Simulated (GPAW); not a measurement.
# Near-edge structure at the Li K edge of Li on a Na site in NaMoO2, part 2 of 3

Aim: near-edge spectra at the defect, next to it and farther off in Li on a Na site in NaMoO2.

GPAW 26.7.0; X-ray absorption from dipole matrix elements to empty bands, plane-wave PAW PBE.

So far. Step 3 (Ground state of the crystal): The mesh shows no gap, so the system is treated as a metal and the core electron is put at the Fermi level (neutral cell).

## 5. Spectrum with XCH, Li atom 5

The holes are 6.4 Å apart. In GPAW the data set carries the hole's charge, so charge=0 means a charged cell and charge=-1 a neutral one. The excited electron is kept in the cell, where it fills the lowest empty states and screens the hole. After the field has converged, empty bands are computed with the density fixed and the dipole matrix elements are summed.

The absorber has 6 O at 2.33 Å (octahedral; the defect atom itself).

File xas.py:

```python
import numpy as np
from ase import Atoms
from ase.parallel import parprint, paropen
from gpaw import GPAW, PW, FermiDirac, Mixer, MixerDif, setup_paths
from gpaw.test import gen
setup_paths.insert(0, '.')
gen('Li', name='fch1s', xcname='PBE', corehole=(1, 0, 1), write_xml=True)
from gpaw.mpi import world
world.barrier()

atoms = Atoms('Mo4LiNa3O8',
    cell=[[-3.2335508, 1.86689142, -5.21931681],
     [3.2335508, 1.86689142, -5.21931681],
     [0, -3.73378285, -5.21931681]],
    scaled_positions=[[0, 0, 0],
     [0.5, 0, 0.5],
     [0, 0.5, 0.5],
     [0.5, 0.5, 0],
     [0.5, 0.5, 0.5],
     [0, 0.5, 0],
     [0.5, 0, 0],
     [0, 0, 0.5],
     [0.2619426, 0.2619426, 0.261972],
     [0.7557608, 0.2686686, 0.7557369],
     [0.2686686, 0.7557608, 0.7557369],
     [0.7557474, 0.7557474, 0.2686978],
     [0.7380574, 0.7380574, 0.738028],
     [0.2442392, 0.7313314, 0.2442631],
     [0.7313314, 0.2442392, 0.2442631],
     [0.2442526, 0.2442526, 0.7313022]],
    pbc=True)
atoms.calc = calc = GPAW(legacy_gpaw=True, mode=PW(450), xc='PBE', setups={4: 'fch1s'},
    kpts={'size': (4, 4, 4), 'gamma': True}, occupations=FermiDirac(0.1),
    charge=-1, mixer=Mixer(0.1, 5, 50), maxiter=150,
    convergence={'density': 0.0001}, txt='scf.txt')
energy = atoms.get_potential_energy() + calc.get_reference_energy()
ef = calc.get_fermi_level()
out = dict(energy=energy, fermi=ef, forces=atoms.get_forces().tolist())
parprint(f'all-electron energy {energy:.4f} eV, Fermi level {ef:.4f} eV')
ev = np.array([[calc.get_eigenvalues(k, s) for k in range(len(calc.get_ibz_k_points()))] for s in range(calc.get_number_of_spins())])
out['homo'], out['lumo'], out['counts'] = ev[ev < ef].max(), ev[ev > ef].min(), sorted(set((ev < ef).sum((0, 2)).tolist()))
out['filled'] = (ev[:, 0] < ef).sum(1).tolist()

from ase.units import Ha
from gpaw.xas import dipole_matrix_elements
nb = int(calc.get_number_of_electrons() / 2) + 110
top, nb = nb, nb + 8 + nb // 12
nscf = calc.fixed_density(kpts={'size': (5, 5, 5), 'gamma': True}, nbands=nb,
    convergence={'bands': top, 'eigenstates': 1e-5}, maxiter=60, txt='nscf.txt')
cell = atoms.cell.array
ops = [cell.T @ U.T @ np.linalg.inv(cell.T) for U in nscf.wfs.kd.symmetry.op_scc]
E = np.arange(-6, 28, 0.1)
fwhm = np.interp(E, [4, 25], [0.9, 3.5])
Y, X, zero, highest = 0, 0, 1e9, 1e9
for spin in range(nscf.get_number_of_spins()):
    wfs = nscf.wfs
    A = dipole_matrix_elements(wfs.setups[4])
    eps = np.zeros((wfs.kd.nibzkpts, nb))
    d = np.zeros((3, A.shape[1], wfs.kd.nibzkpts, nb), complex)
    for kpt in wfs.kpt_u:
        if kpt.s == spin and 4 in kpt.P_ani:
            eps[kpt.k] = kpt.eps_n * Ha
            d[:, :, kpt.k] = (kpt.weight * wfs.nspins / 2) ** 0.5 * np.inner(A, kpt.P_ani[4])
    world.sum(eps)
    world.sum(d)
    T = np.einsum('amkn,bmkn->abkn', d, d.conj()).real
    T = sum(np.einsum('ai,ijkn,bj->abkn', R, T, R) for R in ops) / len(ops)
    empty = eps > ef
    zero, highest = min(zero, eps[empty].min()), min(highest, eps[:, top - 1].min())
    lines = [(eps, T, empty)] if spin == 0 else lines + [(eps, T, empty)]
for eps, T, empty in lines:
    f = np.einsum('aakn->akn', T).reshape(3, -1)
    x = eps.ravel() - zero
    w = np.interp(x, E, fwhm) / 2.35482
    g = np.exp(-0.5 * ((E[:, None] - x) / w) ** 2) / (w * (2 * np.pi) ** 0.5)
    Y = Y + (f * empty.ravel()) @ g.T
    X = X + (f * ~empty.ravel()) @ g.T
out.update(E=E.round(2).tolist(), xas=Y.tolist(), xes=X.tolist(), zero=zero, valid=highest - zero, nk=len(eps), nb=nb)
for i in range(0, len(E), 10):
    parprint(f'{E[i]:7.2f}', *(f'{v:10.3e}' for v in Y[:, i]))
import json
with paropen('out.json', 'w') as f:
    json.dump(out, f)
```

Run with:

```
OMP_NUM_THREADS=1 mpirun -n 4 gpaw python xas.py
```

Numbers of over 12 decimals in the logs are rounded to 6 here.

Log:

```text
Input parameters:
  charge: -1
  convergence: {density: 0.0001}
  kpts: {gamma: True,
         size: (4, 4, 4)}
  maxiter: 150
  mixer: {backend: pulay,
          beta: 0.1,
          method: separate,
          nmaxold: 5,
          weight: 50}
  mode: {ecut: 450.000000,
         name: pw}
  occupations: {fixmagmom: False,
                name: fermi-dirac,
                width: 0.1}
  setups: {4: fch1s}
  xc: PBE

Initialize ...

[... PAW data sets ...]

Reference energy: -470253.321412  # eV

Spin-paired calculation

[... convergence settings ...]
Symmetries present (total): 4
  [... symmetry matrices ...]

64 k-points: 4 x 4 x 4 Monkhorst-Pack grid + [1/8,1/8,1/8]
24 k-points in the irreducible part of the Brillouin zone
       k-points in crystal coordinates                weights
   0:     0.00000000    0.00000000    0.00000000          1/64
   1:     0.00000000    0.00000000    0.25000000          2/64
   2:     0.00000000    0.00000000    0.50000000          1/64
   3:     0.25000000   -0.25000000    0.00000000          2/64
   4:     0.25000000   -0.25000000    0.25000000          4/64
   5:     0.25000000   -0.25000000    0.50000000          2/64
   6:     0.25000000    0.00000000   -0.25000000          4/64
   7:     0.25000000    0.00000000    0.00000000          4/64
   8:     0.25000000    0.00000000    0.25000000          4/64
   9:     0.25000000    0.00000000    0.50000000          4/64
          ...
  23:     0.50000000    0.50000000    0.50000000          1/64

Wave functions: Plane wave expansion
  Cutoff energy: 450.000 eV
  Number of coefficients (min, max): 4075, 4110
  Pulay-stress correction: 0.000000 eV/Ang^3 (de/decut=0.000000)
  Using FFTW library
  Wavefunction extrapolation:
    Improved wavefunction reuse through dual PAW basis

Occupation numbers: Fermi-Dirac:
  width: 0.1000  # eV

Eigensolver
   Davidson(niter=2)

Densities:
  Coarse grid: 32*32*32 grid
  Fine grid: 64*64*64 grid
  Total Charge: 0.000000

Density mixing:
  Method: separate
  Backend: pulay
  Linear mixing parameter: 0.1
  old densities: 5
  Width of damping distribution: 1.1
  Damping of long wavelength oscillations: 50

[... Hamiltonian set-up ...]
Number of atoms: 16
Number of atomic orbitals: 109
Number of bands in calculation: 81
Number of valence electrons: 127
Bands to converge: occupied

... initialized

Initializing position-dependent things.

Density initialized from atomic densities
Creating initial wave functions:
  81 bands from LCAO basis set

             Mo

         Na      Na
           Na
            O Mo

        Mo      Mo

           O
            LiO

        O       O

             O

Atomic positions and initial magnetic moments

Positions:
   0 Mo     0.000000    0.000000    0.000000    ( 0.0000,  0.0000,  0.0000)
   1 Mo    -1.616775   -0.933446   -5.219317    ( 0.0000,  0.0000,  0.0000)
   2 Mo     1.616775   -0.933446   -5.219317    ( 0.0000,  0.0000,  0.0000)
   3 Mo     0.000000    1.866891   -5.219317    ( 0.0000,  0.0000,  0.0000)
   4 Li     0.000000   -0.000000   -7.828975    ( 0.0000,  0.0000,  0.0000)
   5 Na     1.616775    0.933446   -2.609658    ( 0.0000,  0.0000,  0.0000)
   6 Na    -1.616775    0.933446   -2.609658    ( 0.0000,  0.0000,  0.0000)
[...]
13 O      1.575037    0.909259   -6.366699    ( 0.0000,  0.0000,  0.0000)
  14 O     -1.575037    0.909259   -6.366699    ( 0.0000,  0.0000,  0.0000)
  15 O     -0.000000   -1.818537   -6.366561    ( 0.0000,  0.0000,  0.0000)

Unit cell:
           periodic     x           y           z      points  spacing
  1. axis:    yes   -3.233551    1.866891   -5.219317    32     0.1648
  2. axis:    yes    3.233551    1.866891   -5.219317    32     0.1648
  3. axis:    yes    0.000000   -3.733783   -5.219317    32     0.1648

  Lengths:   6.417352   6.417352   6.417352
  Angles:   60.513561  60.513561  60.513561

Effective grid spacing dv^(1/3) = 0.1794

iter:   1  -138.050226
iter:   2  -119.725536   -0.24  -0.90
iter:   3  -117.256795   -0.60  -1.23
iter:   4  -116.799933   -1.08  -1.32
iter:   5  -116.286905   -1.50  -1.37
iter:   6  -116.187057   -2.03  -1.52
iter:   7  -116.175380   -2.74  -2.10
iter:   8  -116.162322c  -3.17  -2.33
iter:   9  -116.169281c  -3.78  -2.44
iter:  10  -116.158961c  -3.72  -2.44
iter:  11  -116.156610c  -4.01  -2.68
iter:  12  -116.156031c  -4.85  -2.74
iter:  13  -116.155733c  -4.70  -2.91
iter:  14  -116.155597c  -5.07  -3.14
[...]
iter:  18  -116.155630c  -6.42  -3.67
iter:  19  -116.155655c  -6.73  -3.84
iter:  20  -116.155676c  -6.98  -3.92
iter:  21  -116.155673c  -7.09  -4.03c
iter:  22  -116.155665c  -7.55c -4.12c

Converged after 22 iterations.

Dipole moment: (0.000000, 0.000000, -0.000000) |e|*Ang

Energy contributions relative to reference atoms: (reference = -470253.321412)

Kinetic:        -39.954855
Potential:      +14.868824
External:        +0.000000
XC:             -88.828897
Entropy (-ST):   -0.401379
Local:           -2.040047
SIC:             +0.000000
--------------------------
Free energy:   -116.356354
Extrapolated:  -116.155665

Showing only first 2 kpts
 Kpt  Band  Eigenvalues  Occupancy
  0    61      7.35659    1.99969
  0    62      8.30656    0.65345
  0    63      8.49184    0.14141
  0    64      8.68110    0.02267

  1    61      7.63443    1.99505
  1    62      8.35770    0.45082
  1    63      8.38478    0.36331
[...]
Fermi level: 8.23426

No gap
No difference between direct/indirect transitions

Forces in eV/Ang:
  0 Mo    0.00000    0.00000    0.00000
  1 Mo   -0.00000    0.00000    0.00000
  2 Mo    0.00000    0.00000    0.00000
  3 Mo    0.00000    0.00000    0.00000
  4 Li    0.00000    0.00000    0.00000
  5 Na    0.00000    0.00000    0.00000
  6 Na    0.00000    0.00000    0.00000
[...]
13 O    -0.70326   -0.40630   -1.11649
 14 O     0.70326   -0.40630   -1.11649
 15 O     0.00000    0.81271   -1.11660
Scalar-relativistic atomic PBE calculation for Li (Lithium, Z=3)
Core hole in 1s state (1s occupation: 1.0)
300 radial gridpoints.
|------------------------------------------------|
|------------------------------------------------|
[... the atom generator's iteration count ...]

Energy contributions:
-------------------------
Kinetic:       +4.912696
XC:            -0.957647
Potential:     -8.893459
-------------------------
Total:         -4.938410

state      eigenvalue         ekin         rmax
-----------------------------------------------
1s^1.0 :    -3.159779     4.281063        0.337
2s^1.0 :    -0.455748     0.631633        2.136
2p^0.0 :    -0.371637     0.561325        1.929
-----------------------------------------------
(units: Bohr and Hartree)

Generating PAW setup
Kinetic energy of the core from tauc = 4.281643
Cutoffs:
rc(s)=2.000
rc(p)=2.000
rc(d)=2.000
rc(vbar)=1.800
rc(comp)=2.000
rc(nct)=2.000

Kinetic energy of the core states: 4.281063
Charge: 1.0
Core electrons: 1.0
Valence electrons: 1.0
Pseudo-core charge: 0.037699
Shape function alpha=2.500
Pseudo-electron charge 1.065086
state    eigenvalue         norm
--------------------------------
2s(1) :    -0.455748     1.027388
*s    :     0.544252
2p(0) :    -0.371637     0.945749
*p    :     0.628363
*d    :     0.000000
--------------------------------

Diagonalizing with gridspacing h=0.050

state   all-electron     PAW
-------------------------------
2s:      -0.455748    -0.455768
2p:      -0.371637    -0.371747
*d:                   -0.094387
*f:                   -0.020949
-------------------------------
all-electron energy -470369.4771 eV, Fermi level 8.2343 eV
[...]
25.00  8.799e-04  8.798e-04  2.008e-03
  26.00  9.493e-04  9.492e-04  2.000e-03
  27.00  1.189e-03  1.189e-03  1.740e-03
```

Wall time 5 min (4 MPI ranks of Arm Neoverse V1, shared host); peak memory 0.57 GiB; 20 min of CPU time.

The Li K spectrum, Li atom 5, excited-electron core hole (neutral cell) (energy from the lowest empty level; intensity scaled to a mean of 1 over the first 20 eV):

```csv
E (eV),isotropic,ε ∥ x,ε ∥ z
-2.0,0.00,0.00,0.00
-1.5,0.00,0.00,0.00
-1.0,0.00,0.00,0.00
-0.5,0.02,0.03,0.01
0.0,0.14,0.17,0.09
0.5,0.33,0.32,0.36
1.0,0.95,0.91,1.03
1.5,2.04,2.17,1.77
2.0,2.17,2.30,1.91
2.5,2.10,2.16,1.99
3.0,3.01,3.29,2.46
3.5,3.77,4.31,2.70
4.0,3.16,3.17,3.15
4.5,1.92,1.41,2.94
5.0,1.45,1.18,1.99
5.5,1.53,1.27,2.05
6.0,1.16,0.73,2.03
6.5,0.90,0.51,1.67
7.0,0.90,0.72,1.26
7.5,0.94,0.96,0.90
8.0,0.97,1.08,0.77
8.5,1.03,1.15,0.78
9.0,1.06,1.20,0.78
9.5,0.99,1.13,0.70
10.0,0.81,0.92,0.58
10.5,0.64,0.71,0.50
11.0,0.53,0.57,0.46
11.5,0.48,0.50,0.44
12.0,0.44,0.44,0.43
12.5,0.39,0.39,0.38
13.0,0.33,0.34,0.32
13.5,0.29,0.31,0.24
14.0,0.25,0.28,0.20
14.5,0.24,0.27,0.17
15.0,0.25,0.29,0.18
15.5,0.29,0.33,0.20
16.0,0.34,0.40,0.24
16.5,0.41,0.47,0.29
17.0,0.47,0.54,0.34
17.5,0.52,0.59,0.38
18.0,0.56,0.63,0.43
18.5,0.59,0.65,0.47
19.0,0.62,0.67,0.52
19.5,0.64,0.67,0.57
20.0,0.64,0.65,0.62
20.5,0.62,0.60,0.65
21.0,0.58,0.54,0.66
21.5,0.54,0.48,0.65
22.0,0.49,0.42,0.63
22.5,0.45,0.38,0.61
23.0,0.43,0.35,0.59
23.5,0.42,0.33,0.60
24.0,0.41,0.31,0.62
24.5,0.41,0.30,0.64
25.0,0.42,0.29,0.67
25.5,0.43,0.30,0.68
26.0,0.43,0.32,0.67
26.5,0.44,0.35,0.63
27.0,0.46,0.40,0.58
27.5,0.47,0.45,0.52
```

Main maxima below 24 eV (height): 1.8 eV (2.24), 3.5 eV (3.77), 5.4 eV (1.54), 9.0 eV (1.06) and 19.8 eV (0.64). A K edge sees empty p states on the absorber.

The total-energy difference is 60.42 eV. One term is added: -3.34 eV, since the hole is spin-paired here and a spin-polarised one costs that much less in the free atom (computed apart). The photon energy is then 57.08 eV. The tabulated edge of the element is 54.7 eV. The functional leaves an error of a few eV in such absolute values.

## 6. Reference energy of the cell

The absorbing element, whose data set is made anew, changes for the next run, so it gets a reference energy of its own.

File scf.py:

```python
import numpy as np
from ase import Atoms
from ase.parallel import parprint, paropen
from gpaw import GPAW, PW, FermiDirac, Mixer, MixerDif, setup_paths
from gpaw.test import gen
setup_paths.insert(0, '.')
gen('O', name='nch1s', xcname='PBE', corehole=(1, 0, 0), write_xml=True)
from gpaw.mpi import world
world.barrier()

atoms = Atoms('Mo4LiNa3O8',
    cell=[[-3.2335508, 1.86689142, -5.21931681],
     [3.2335508, 1.86689142, -5.21931681],
     [0, -3.73378285, -5.21931681]],
    scaled_positions=[[0, 0, 0],
     [0.5, 0, 0.5],
     [0, 0.5, 0.5],
     [0.5, 0.5, 0],
     [0.5, 0.5, 0.5],
     [0, 0.5, 0],
     [0.5, 0, 0],
     [0, 0, 0.5],
     [0.2619426, 0.2619426, 0.261972],
     [0.7557608, 0.2686686, 0.7557369],
     [0.2686686, 0.7557608, 0.7557369],
     [0.7557474, 0.7557474, 0.2686978],
     [0.7380574, 0.7380574, 0.738028],
     [0.2442392, 0.7313314, 0.2442631],
     [0.7313314, 0.2442392, 0.2442631],
     [0.2442526, 0.2442526, 0.7313022]],
    pbc=True)
atoms.calc = calc = GPAW(legacy_gpaw=True, mode=PW(450), xc='PBE', setups={14: 'nch1s'},
    kpts={'size': (4, 4, 4), 'gamma': True}, occupations=FermiDirac(0.1),
    charge=0, mixer=Mixer(0.1, 5, 50), maxiter=150,
    convergence={'density': 0.0001}, txt='scf.txt')
energy = atoms.get_potential_energy() + calc.get_reference_energy()
ef = calc.get_fermi_level()
out = dict(energy=energy, fermi=ef, forces=atoms.get_forces().tolist())
parprint(f'all-electron energy {energy:.4f} eV, Fermi level {ef:.4f} eV')
ev = np.array([[calc.get_eigenvalues(k, s) for k in range(len(calc.get_ibz_k_points()))] for s in range(calc.get_number_of_spins())])
out['homo'], out['lumo'], out['counts'] = ev[ev < ef].max(), ev[ev > ef].min(), sorted(set((ev < ef).sum((0, 2)).tolist()))
out['filled'] = (ev[:, 0] < ef).sum(1).tolist()
import json
with paropen('out.json', 'w') as f:
    json.dump(out, f)
```

Run with:

```
OMP_NUM_THREADS=1 mpirun -n 4 gpaw python scf.py
```

Log:

```text
Input parameters:
  convergence: {density: 0.0001}
  kpts: {gamma: True,
         size: (4, 4, 4)}
  maxiter: 150
  mixer: {backend: pulay,
          beta: 0.1,
          method: separate,
          nmaxold: 5,
          weight: 50}
  mode: {ecut: 450.000000,
         name: pw}
  occupations: {fixmagmom: False,
                name: fermi-dirac,
                width: 0.1}
  setups: {14: nch1s}
  xc: PBE

[...]
2s(2) :    -0.880545     1.081993
*s    :     0.119455
2p(4) :    -0.331818     0.878848
*p    :     0.668182
*d    :     0.000000
--------------------------------

Diagonalizing with gridspacing h=0.050

state   all-electron     PAW
-------------------------------
2s:      -0.880545    -0.881653
2p:      -0.331818    -0.335594
*d:                    0.049820
*f:                    0.077145
-------------------------------
all-electron energy -470429.8877 eV, Fermi level 7.7397 eV
[key lines of the parts left out:]
Converged after 20 iterations.
Dipole moment: (-0.000000, 0.000000, 0.000000) |e|*Ang
Free energy:   -108.335967
Fermi level: 7.73966
```

The job ended after 1.8 min (4 MPI ranks; peak memory 0.37 GiB).

Reference energy: -470429.888 eV with the cores included.

(Continued in part 3 of 3.)

[Banner, clock and machine lines of the logs are left out without a mark of their own.]

[Logs are printed without paths, hosts, clocks, repeated set-up lines and the standing remarks that a program may print on its own settings, such as how far it seeks lower states.]

[Hosts, paths, dates, database ids (printed as entryN), source tags and the programs' standing remarks are cut or masked in the printed files.]

[Lists of maxima count a maximum above −3 eV only where it reaches 4 % of the highest in the window and stands out from its surroundings by 2 % of it (1.5 % where it reaches 55 %); shoulders and weaker maxima are passed over, and of the rest the first, up to two pre-edge ones and the few strongest are named.]
